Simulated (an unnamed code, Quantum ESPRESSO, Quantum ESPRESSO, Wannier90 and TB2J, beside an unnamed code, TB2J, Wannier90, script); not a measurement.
# MnS: exchange couplings from Wannier functions

How far can couplings from a Wannier model of MnS be trusted?

Calculated with Quantum ESPRESSO, Wannier90 and TB2J, beside the unnamed code; PBEsol with U = 4 eV on Mn, plane waves, collinear spins.

This account leaves out most program logs.

In doubt: couplings from runs with rigid moments are approximate, which would bear on exchange couplings and what follows from them.

### Step 1. Starting point

It takes space group F-43m (No. 216, cubic). The conventional cell has a = 5.600 Å, b = 5.600 Å, c = 5.600 Å, α = 90.00°, β = 90.00°, γ = 90.00°. Mn has 4 S at 2.42 Å nearest. S has 4 Mn at 2.42 Å nearest. Farther neighbours and most contacts between anions are not listed.

The cell is taken from the Crystallography Open Database. 

### Step 2. Self-consistent run

Isotropic couplings come from the two spin channels of a collinear state, so this run has no spin–orbit coupling. It also sets the energy scale for the windows.

Starting order: parallel moments.

scf.in

```
&control
  calculation = 'scf', prefix = 'w', outdir = './tmp', pseudo_dir = './pseudo'
/
&system
  ibrav = 0, nat = 2, ntyp = 2
  ecutwfc = 82
  occupations = 'smearing', smearing = 'mv', degauss = 0.009996
  nbnd = 17
  nspin = 2
  starting_magnetization(1) = 0.450
/
&electrons
  conv_thr = 1e-09, mixing_beta = 0.4, mixing_mode = 'TF', electron_maxstep = 100
/
CELL_PARAMETERS angstrom
 0.00000000 2.80000000 2.80000000
 2.80000000 0.00000000 2.80000000
 2.80000000 2.80000000 0.00000000
ATOMIC_SPECIES
 Mn 1.0 Mn.upf
 S 1.0 S.upf
ATOMIC_POSITIONS crystal
 Mn 0.00000000 0.00000000 0.00000000
 S 0.25000000 0.25000000 0.25000000
K_POINTS automatic
 7 7 7 0 0 0
HUBBARD ortho-atomic
 U Mn-3d 4.0
```

The run is started by

```sh
$ OMP_NUM_THREADS=1 mpirun -n 2 pw.x -nk 2 -in scf.in > scf.out
```

Read from the output:

```
Fermi energy           : 7.697 eV
magnetization          : 5 μB
absolute magnetization : 5 μB
```

Spin moment in the sphere by atom:

```
atom  spin moment in the sphere (μB)
 Mn1                            4.35
  S2                            0.05
```

The run ends ferromagnetic, in the typed pattern.

### Step 3. States on the Wannier mesh

This interface needs every point of a uniform mesh, without symmetry, and many empty states for the outer window.

nscf.in

```
&control
  calculation = 'nscf', prefix = 'w', outdir = './tmp', pseudo_dir = './pseudo', verbosity = 'low'
/
&system
  ibrav = 0, nat = 2, ntyp = 2
  ecutwfc = 82
  occupations = 'smearing', smearing = 'mv', degauss = 0.009996
  nbnd = 21
  nspin = 2
  starting_magnetization(1) = 0.450
  nosym = .true., noinv = .true.
/
&electrons
  conv_thr = 1e-09, mixing_beta = 0.4, mixing_mode = 'TF', electron_maxstep = 100, diago_full_acc = .true.
/
CELL_PARAMETERS angstrom
 0.00000000 2.80000000 2.80000000
 2.80000000 0.00000000 2.80000000
 2.80000000 2.80000000 0.00000000
ATOMIC_SPECIES
 Mn 1.0 Mn.upf
 S 1.0 S.upf
ATOMIC_POSITIONS crystal
 Mn 0.00000000 0.00000000 0.00000000
 S 0.25000000 0.25000000 0.25000000
K_POINTS crystal
64
 0.0000000000 0.0000000000 0.0000000000 0.01562500
 0.0000000000 0.0000000000 0.2500000000 0.01562500
 0.0000000000 0.0000000000 0.5000000000 0.01562500
 ... (the rest of the uniform mesh)
HUBBARD ortho-atomic
 U Mn-3d 4.0
```

The run is started by

```sh
$ OMP_NUM_THREADS=1 mpirun -n 2 pw.x -nk 2 -in nscf.in > nscf.out
```

### Step 4. The interface to Wannier90, spin up

Overlaps and projections are written for Wannier90; the same call with spin_component = 'down' serves the other channel.

pw2wan.in

```
&inputpp
  outdir = './tmp', prefix = 'w', seedname = 'w_up'
  write_mmn = .true., write_amn = .true., spin_component = 'up'
/
```

The run is started by

```sh
$ OMP_NUM_THREADS=1 mpirun -n 2 pw2wannier90.x -in pw2wan.in > pw2wannier90_up.out
```

### Step 5. Wannier90, spin up

The subspace is chosen for smoothness across the zone with the frozen states kept; with no localisation steps the functions are the projections of the trial orbitals on that subspace.

w_up.win

```
num_wann = 10
num_bands = 17
exclude_bands = 1-4
dis_win_max = 19.79
dis_froz_max = 8.16
dis_num_iter = 100
dis_conv_tol = 1e-7
dis_mix_ratio = 0.8
num_iter = 0
conv_tol = 1e-6
conv_window = 4
num_print_cycles = 50
guiding_centres = true
write_hr = true
write_xyz = true
begin projections
f=0.000000,0.000000,0.000000:s;d
f=0.250000,0.250000,0.250000:s;p
end projections
begin unit_cell_cart
ang
 0.00000000 2.80000000 2.80000000
 2.80000000 0.00000000 2.80000000
 2.80000000 2.80000000 0.00000000
end unit_cell_cart
begin atoms_frac
Mn 0.00000000 0.00000000 0.00000000
S 0.25000000 0.25000000 0.25000000
end atoms_frac
mp_grid = 4 4 4
begin kpoints
 0.0000000000 0.0000000000 0.0000000000
 0.0000000000 0.0000000000 0.2500000000
 0.0000000000 0.0000000000 0.5000000000
 ... (the rest of the uniform mesh)
end kpoints
```

The run is started by

```sh
$ OMP_NUM_THREADS=1 mpirun -n 2 wannier90.x w_up > wannier90_up.out
```

Read from the output:

* gauge-invariant spread: 9.257 Å²
* diagonal spread: 0.04396 Å²
* off-diagonal spread: 2.853 Å²
* total spread: 12.15 Å²

No band of this channel lies in the window of the check, so nothing was compared.

### Step 6. Wannier90, spin down

w_dn.win is the same file as w_up.win; the overlaps are those of the other spin channel.

The run is started by

```sh
$ OMP_NUM_THREADS=1 mpirun -n 2 wannier90.x w_dn > wannier90_dn.out
```

Wannier90's subspace iteration was stopped at its cap, which is common practice; the check of the interpolation is the first test of the model.

This step gave:

* gauge-invariant spread: 9.326 Å²
* diagonal spread: 0.01714 Å²
* off-diagonal spread: 2.518 Å²
* total spread: 11.86 Å²

No band of this channel lies in the window of the check, so nothing was compared.

### Step 7. Couplings by TB2J, mesh 5×5×5

TB2J builds Green's functions from the two spin models and rotates the on-site exchange splitting of each magnetic atom.

The run is started by

```sh
$ OMP_NUM_THREADS=1 wann2J.py --posfile POSCAR --efermi 7.6965 --kmesh 5 5 5 --elements Mn --prefix_up w_up --prefix_down w_dn --emin -15.2 --nz 60 --rcut 8 --np 1 --output_path TB2J_results > tb2j.out
```

exchange.out, its first lines:

```text
==========================================================================================
Information:
Exchange parameters generated by TB2J 0.9.22
 Input from collinear Wannier90 data.
 Tight binding data from ./.
 Prefix of wannier function files:w_up and w_dn.
Warning: Please check if the noise level of Wannier function Hamiltonian to make sure it is much smaller than the exchange values.

Wannier90 WS interpolation: global ndegen Wigner-Seitz weights (scheme 1).

==========================================================================================
Cell (Angstrom):
0.00000000  2.80000000  2.80000000
2.80000000  0.00000000  2.80000000
2.80000000  2.80000000  0.00000000

==========================================================================================
Atoms:
(Note: charge and magmoms only count the wannier functions.)
Atom number        x             y             z       w_charge  w_magmom
Mn1             0.00000000    0.00000000    0.00000000    5.8888    4.6957
S1              1.40000000    1.40000000    1.40000000    7.1112    0.3043
Total                                                    13.0000    5.0000

==========================================================================================
Orbitals used in decomposition:
The name of the orbitals for the decomposition:
Mn1 : ['orb_1', 'orb_2', 'orb_3', 'orb_4', 'orb_5', 'orb_6']

==========================================================================================
Exchange:
    i      j          R        J_iso(meV)          vector          distance(A)
----------------------------------------------------------------------------------------
   Mn1   Mn1   ( -1,   0,   0) -2.7883   ( 0.000, -2.800, -2.800)  3.960
J_iso: -2.7883
Combined J tensor (meV) [J = Jiso*I + DMI_antisymmetric + Jani_symmetric]:
[[-2.788  0.     0.   ]
 [ 0.    -2.788  0.   ]
 [ 0.     0.    -2.788]]
----------------------------------------------------------------------------------------
   Mn1   Mn1   ( -1,   0,   1) -2.7547   ( 2.800,  0.000, -2.800)  3.960
J_iso: -2.7547
Combined J tensor (meV) [J = Jiso*I + DMI_antisymmetric + Jani_symmetric]:
[[-2.755  0.     0.   ]
 [ 0.    -2.755  0.   ]
 [ 0.     0.    -2.755]]
----------------------------------------------------------------------------------------
   Mn1   Mn1   ( -1,   1,   0) -2.7547   ( 2.800, -2.800,  0.000)  3.960
J_iso: -2.7547
Combined J tensor (meV) [J = Jiso*I + DMI_antisymmetric + Jani_symmetric]:
[[-2.755  0.     0.   ]
 [ 0.    -2.755  0.   ]
 [ 0.     0.    -2.755]]
----------------------------------------------------------------------------------------
   Mn1   Mn1   (  0,  -1,   0) -2.7883   (-2.800,  0.000, -2.800)  3.960
J_iso: -2.7883
Combined J tensor (meV) [J = Jiso*I + DMI_antisymmetric + Jani_symmetric]:
[[-2.788  0.     0.   ]
 [ 0.    -2.788  0.   ]
 [ 0.     0.    -2.788]]
```

### Step 8. Couplings by TB2J, mesh 7×7×7

A finer mesh tests the convergence of the sums.

The run is started by

```sh
$ OMP_NUM_THREADS=1 wann2J.py --posfile POSCAR --efermi 7.6965 --kmesh 7 7 7 --elements Mn --prefix_up w_up --prefix_down w_dn --emin -15.2 --nz 60 --rcut 8 --np 1 --output_path TB2J_results > tb2j.out
```

From the coarser to the finer mesh the mean of the nearest shell goes from -2.77 to -2.70 meV.

### Step 9. The force theorem without a model

The same theorem can be summed over the plane-wave states with the whole exchange field, which needs no model and serves as the reference.

input.yaml

```yaml
crystal:
  lattice:
    - [0.0, 2.8, 2.8]
    - [2.8, 0.0, 2.8]
    - [2.8, 2.8, 0.0]
  atoms:
    - { symbol: Mn, position: [0.0, 0.0, 0.0], spin: 4.5 }
    - { symbol: S, position: [0.25, 0.25, 0.25] }
magnetization:
  spin_polarized: true
kpoints:
  mp_grid: { grid: [7, 7, 7] }
scf:
  occupations: { method: fermi_dirac, width: 0.1 }
  max_iter: 120
hamiltonian:
  xc: pbesol
  hubbard: { sites: [{ species: Mn, l: d, u_eff: 4.0 }] }
output:
  eigenstates:
    nscf_kmesh: { grid: [8, 8, 8] }
    top_band: c31
    exchange_couplings: { magnetic: [{ species: Mn }], moments: rigid }
```

The run is started by

```sh
$ dft run input.yaml --threads 2 --pin off --max-ram 5120MiB --backend cpu --events-out ev --progress --plain --runs-dir out
```

Run time: 9.3 s. Hardware: 2 threads; peak memory 0.35 GiB.

Both sets by shell (meV; means, or a range where the pairs of a shell differ clearly):

```
 pair  distance (Å)  pairs     TB2J  without a model
Mn-Mn         3.960     12    -2.70            -7.03
Mn-Mn         5.600      6  0.00710            0.124
Mn-Mn         6.859     24  0.00508           0.0983
```

### Step 10. Results

```yaml
j_of_mn_mn_at_3p960_a_tb2j: -2.70 meV
j_of_mn_mn_at_3p960_a_without_a_model: -7.03 meV
r_m_s_difference_over_the_listed_pairs: 62 % of the reference
```

In words: For the strongest shell of the reference, Mn-Mn at 3.960 Å, TB2J gives -2.70 meV and the sum without a model -7.03 meV; over all listed pairs the two differ by 62 % of the reference (r.m.s.). The TB2J set misses by more than a quarter, so it isn't confirmed. TB2J takes the on-site part of the exchange splitting and leaves out spin-dependent hoppings, so its couplings hang on the Wannier functions; known faults of TB2J with misplaced Wannier centres can add to a miss. The reference is free of that choice, but its convergence in the mesh wasn't tested. Potentials (norm-conserving and PAW), meshes and smearings (0.136 and 0.1 eV) differ too, and the largest site moments are 4.35 and 4.34 μB. Summed over the listed shells with the signs of this state, the reference couplings are negative, so they speak against it. Both rotate rigid moments at a frozen potential, which can miss size and sign. The typed state was kept; it was not shown to be the lowest, and a real sample may order otherwise.

[Logs and program files are shortened in this print: banners, set-up blocks, solver, clock and traceback lines can be left out without a mark of their own.]

[Logs are printed without paths, hosts, clocks, repeated set-up lines and the standing remarks that a program may print on its own settings, such as how far it seeks lower states.]

[Hosts, paths, dates, database ids (printed as entryN), source tags and the programs' standing remarks are cut or masked in the printed files.]

[Where a cell is said to come from a database of computed structures, the database is the Materials Project.]

[Lattice constants of own cells that a recipe calls measured were typed without a cited source.]

[This study's Quantum ESPRESSO runs used version 7.5.]
